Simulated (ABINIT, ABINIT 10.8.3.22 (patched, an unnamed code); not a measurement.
# Ca2Ge (Fm-3m): G0W0 on several meshes in ABINIT

How does the mesh move the gap of Ca2Ge (Fm-3m)?

Program: ABINIT 10.8.3.22 (patched build). Level of theory: LDA and many-body steps on it, plane waves. Results are calculated unless marked as measured.

Most raw output is cut from this account.

## 1. Starting point

It takes space group Fm-3m (No. 225, cubic). The conventional cell has a = 7.187 Å, b = 7.187 Å, c = 7.187 Å, α = 90.00°, β = 90.00°, γ = 90.00°. Ca has 4 Ge at 3.11 Å nearest. Ge has 8 Ca at 3.11 Å nearest. Farther neighbours are not listed.

The cell and positions are those that the Materials Project relaxed with its own functionals (PBE, PBE+U or r2SCAN), kept fixed.

## 2. Empty states on the mesh, 2×2×2 mesh, 183 bands

This step: ABINIT 10.8.3.22 (patched build); DFT, LDA, plane waves, norm-conserving pseudopotentials.

The sums over transitions need many empty states on a uniform mesh; this step solves for them.

run.abi reads:

```
acell 3*1.0 Angstrom
rprim 
  -0.000000000000 3.593705330000 3.593705330000
  3.593705330000 -0.000000000000 3.593705330000
  3.593705330000 3.593705330000 -0.000000000000
ntypat 2
znucl 20 32
natom 3
typat 1 1 2
xred 
  0.750000000000 0.750000000000 0.750000000000
  0.250000000000 0.250000000000 0.250000000000
  0.000000000000 0.000000000000 0.000000000000
pp_dirpath "pseudos"
pseudos "Ca.upf, Ge.upf"
ecut 35
ngkpt 2 2 2
nshiftk 1
shiftk 0 0 0
kptopt 1
chksymbreak 0
iscf -2
irdden 1
istwfk *1
nband 183
nbdbuf 16
tolwfr 1e-09
nstep 60
prtvol 0
indata_prefix "in"
outdata_prefix "out"
tmpdata_prefix "tmp"
```

Started as:

```bash
$ abinit run.abi > log
```

Elapsed: 2.3 min, on 1 MPI rank of Arm Neoverse V1, shared host; peak memory 0.15 GiB.

This step gave:

```yaml
gap: 0.5483 eV
k_of_the_valence_top: 0.5, 0.5, 0
k_of_the_conduction_bottom: 0.5, 0.5, 0
least_direct_gap: 0.5483 eV
k_points_computed: 3
lowest_point_of_the_top_converged_band_above_the_valence_top: 69.6606 eV
```

On this mesh the gap is 0.548 eV.

The density comes from a self-consistent run that is not shown.

## 3. Screening, 2×2×2 mesh, 78 bands, screening to 114.3 eV

The RPA dielectric matrix is built and inverted for each q.

This step: RPA screening on LDA, plane waves, norm-conserving pseudopotentials.

run.abi: that of step 2 with these lines changed.

```diff
@@ -21,10 +21,11 @@
 chksymbreak 0
-iscf -2
-irdden 1
 istwfk *1
-nband 183
-nbdbuf 16
-tolwfr 1e-09
-nstep 60
-prtvol 0
+occopt 1
+irdwfk 1
+optdriver 3
+nband 78
+ecuteps 4.2
+inclvkb 2
+awtr 1
+symchi 1
 indata_prefix "in"
```

Started as:

```bash
$ abinit run.abi > log
```

It took 19 s on 1 MPI rank; peak memory 0.29 GiB.

Numbers from this step:

```yaml
eps_infinity_with_local_fields_on_this_mesh_along_the_program_s_q_direction: 63.31
the_same_without_local_fields: 83.81
plasma_frequency: 22.47 eV
plane_waves_in_the_screening_matrix: 259
```

Local fields lower ε∞ by 24 %. On a Γ-centred mesh this coarse the value itself is usually too large, while a short band sum pulls it down.

## 4. 2×2×2

The self-energy is evaluated for the states that the input lists, and the levels follow from it, in one-shot runs by the linearised quasiparticle equation.

This step: G0W0 on LDA, plane waves, norm-conserving pseudopotentials.

run.abi: that of step 3 with these lines changed.

```diff
@@ -24,8 +24,17 @@
 irdwfk 1
-optdriver 3
+optdriver 4
 nband 78
+gwcalctyp 0
+ecutsigx 35
+symsigma 1
+nkptgw 2
+kptgw 
+  0.5000000000 0.5000000000 0.0000000000
+  0.0000000000 0.0000000000 0.0000000000
+bdgw 
+  16 19
+  15 20
 ecuteps 4.2
-inclvkb 2
-awtr 1
-symchi 1
+irdscr 1
+ppmodel 1
 indata_prefix "in"
```

Started as:

```bash
$ abinit run.abi > log
```

Wall time 13 s (1 MPI rank); peak memory 0.31 GiB.

Numbers from this step:

```yaml
g0w0_gap_on_the_points_computed: 1.199 eV
starting_gap_on_the_mesh: 0.5483 eV
k_of_the_valence_top: 0.5, 0.5, 0
k_of_the_conduction_bottom: 0.5, 0.5, 0
z_at_the_valence_top: 0.77
z_at_the_conduction_bottom: 0.784
least_direct_g0w0_gap_on_the_computed_points: 1.199 eV
```

The gap on the mesh goes from 0.55 eV to 1.20 eV, a correction of +0.65 eV.

## 5. Empty states on the mesh, 4×4×4 mesh, 84 bands

This step: DFT, LDA, plane waves, norm-conserving pseudopotentials.

run.abi: that of step 4 with these lines changed.

```diff
@@ -16,3 +16,3 @@
 ecut 35
-ngkpt 2 2 2
+ngkpt 4 4 4
 nshiftk 1
@@ -21,20 +21,10 @@
 chksymbreak 0
+iscf -2
+irdden 1
 istwfk *1
-occopt 1
-irdwfk 1
-optdriver 4
-nband 78
-gwcalctyp 0
-ecutsigx 35
-symsigma 1
-nkptgw 2
-kptgw 
-  0.5000000000 0.5000000000 0.0000000000
-  0.0000000000 0.0000000000 0.0000000000
-bdgw 
-  16 19
-  15 20
-ecuteps 4.2
-irdscr 1
-ppmodel 1
+nband 84
+nbdbuf 6
+tolwfr 1e-09
+nstep 60
+prtvol 0
 indata_prefix "in"
```

Started as:

```bash
$ abinit run.abi > log
```

Elapsed: 2 min, on 1 MPI rank; peak memory 0.14 GiB.

Numbers from this step:

```yaml
gap: 0.5483 eV
k_of_the_valence_top: 0.5, 0.5, 0
k_of_the_conduction_bottom: 0.5, 0.5, 0
least_direct_gap: 0.5483 eV
k_points_computed: 8
lowest_point_of_the_top_converged_band_above_the_valence_top: 34.05 eV
```

On this mesh the gap is 0.548 eV.

## 6. Screening, 4×4×4 mesh, 78 bands, screening to 114.3 eV

This step: RPA screening on LDA, plane waves, norm-conserving pseudopotentials.

run.abi: that of step 5 with these lines changed.

```diff
@@ -21,10 +21,11 @@
 chksymbreak 0
-iscf -2
-irdden 1
 istwfk *1
-nband 84
-nbdbuf 6
-tolwfr 1e-09
-nstep 60
-prtvol 0
+occopt 1
+irdwfk 1
+optdriver 3
+nband 78
+ecuteps 4.2
+inclvkb 2
+awtr 1
+symchi 1
 indata_prefix "in"
```

Started as:

```bash
$ abinit run.abi > log
```

Elapsed: 2.6 min, on 1 MPI rank; peak memory 0.61 GiB.

This step gave:

- ε∞ with local fields, on this mesh, along the program's q direction: 17.46
- the same without local fields: 21.56
- plasma frequency: 22.47 eV
- plane waves in the screening matrix: 259

## 7. 4×4×4

This step: G0W0 on LDA, plane waves, norm-conserving pseudopotentials.

run.abi: that of step 6 with these lines changed.

```diff
@@ -24,8 +24,17 @@
 irdwfk 1
-optdriver 3
+optdriver 4
 nband 78
+gwcalctyp 0
+ecutsigx 35
+symsigma 1
+nkptgw 2
+kptgw 
+  0.5000000000 0.5000000000 0.0000000000
+  0.0000000000 0.0000000000 0.0000000000
+bdgw 
+  16 19
+  15 20
 ecuteps 4.2
-inclvkb 2
-awtr 1
-symchi 1
+irdscr 1
+ppmodel 1
 indata_prefix "in"
```

Started as:

```bash
$ abinit run.abi > log
```

Elapsed: 34 s, on 1 MPI rank; peak memory 0.65 GiB.

Numbers from this step:

```yaml
g0w0_gap_on_the_points_computed: 1.224 eV
starting_gap_on_the_mesh: 0.5483 eV
k_of_the_valence_top: 0.5, 0.5, 0
k_of_the_conduction_bottom: 0.5, 0.5, 0
z_at_the_valence_top: 0.754
z_at_the_conduction_bottom: 0.769
least_direct_g0w0_gap_on_the_computed_points: 1.224 eV
```

Against G0W0 in ABINIT (2×2×2 mesh, 78 bands, screening to 114.3 eV, Godby-Needs plasmon pole), the gap moves by +0.025 eV.

## 8. Side by side

Times are wall times on 1 MPI rank of Arm Neoverse V1, shared host, good to a factor of about two. A run's time includes the screening step that it read.

```tsv
run	mesh	bands	screening cutoff (eV)	DFT gap (eV)	gap on the mesh (eV)	direct (eV)	ε∞ used	time
2×2×2	2×2×2	78	114.3	0.548	1.199	1.199	63.31	32 s
4×4×4	4×4×4	78	114.3	0.548	1.224	1.224	17.46	3.2 min
```

## 9. Results

```json
{"2×2×2": "1.199 eV", "4×4×4": "1.224 eV", "known limits": "not at the basis limit; exchange with frozen shells missing; mesh may overstate the screening; no spin-orbit coupling; coarse k mesh"}
```

What this shows: 4×4×4: +0.025 eV against 2×2×2. Bands and cutoff are finite, so the gap is not at the basis limit. The miss can reach some tenths of an eV and take either sign; the mesh is an error of its own. In the G0W0 runs levels were corrected at 2 k points alone, so a gap called «on the mesh» is the least over those, and an edge elsewhere would be missed. The 2×2×2 mesh is coarse for this cell, which bears on the long-range parts of exchange and screening. The norm-conserving file of at least one element keeps a d shell over frozen s and p shells of the same row. Exchange with those shells is missing from the self-energy, an error of 0.3 to 0.9 eV in cases checked, whose sign depends on which edge lies on those atoms. For the LDA start: The RPA ε∞ on this mesh reaches over 25; with a narrow direct gap a coarse mesh can overstate it, and the correction is then too small. The many-body steps are scalar-relativistic: spin-orbit coupling is not in them.

[Paths, hosts, dates, memory and timing lines, banners, echoed tables and standing remarks are left out of the program output.]

[Logs are printed without paths, hosts, clocks, repeated set-up lines and the standing remarks that a program may print on its own settings, such as how far it seeks lower states.]

[Runs of the session that timed out or met a known fault of the program may be left out.]

[Hosts, paths, dates, database ids (printed as entryN), source tags and the programs' standing remarks are cut or masked in the printed files.]

[G0W0 gaps are taken among the corrected bands and points alone; a level outside them can change the order at an edge.]

[Where the unnamed code stands beside ABINIT at settings called matched, ABINIT's density can come from a denser mesh and the files from another edition; pairs whose starting gaps differed by over 0.03 eV were left out, so agreement reads better than it is.]
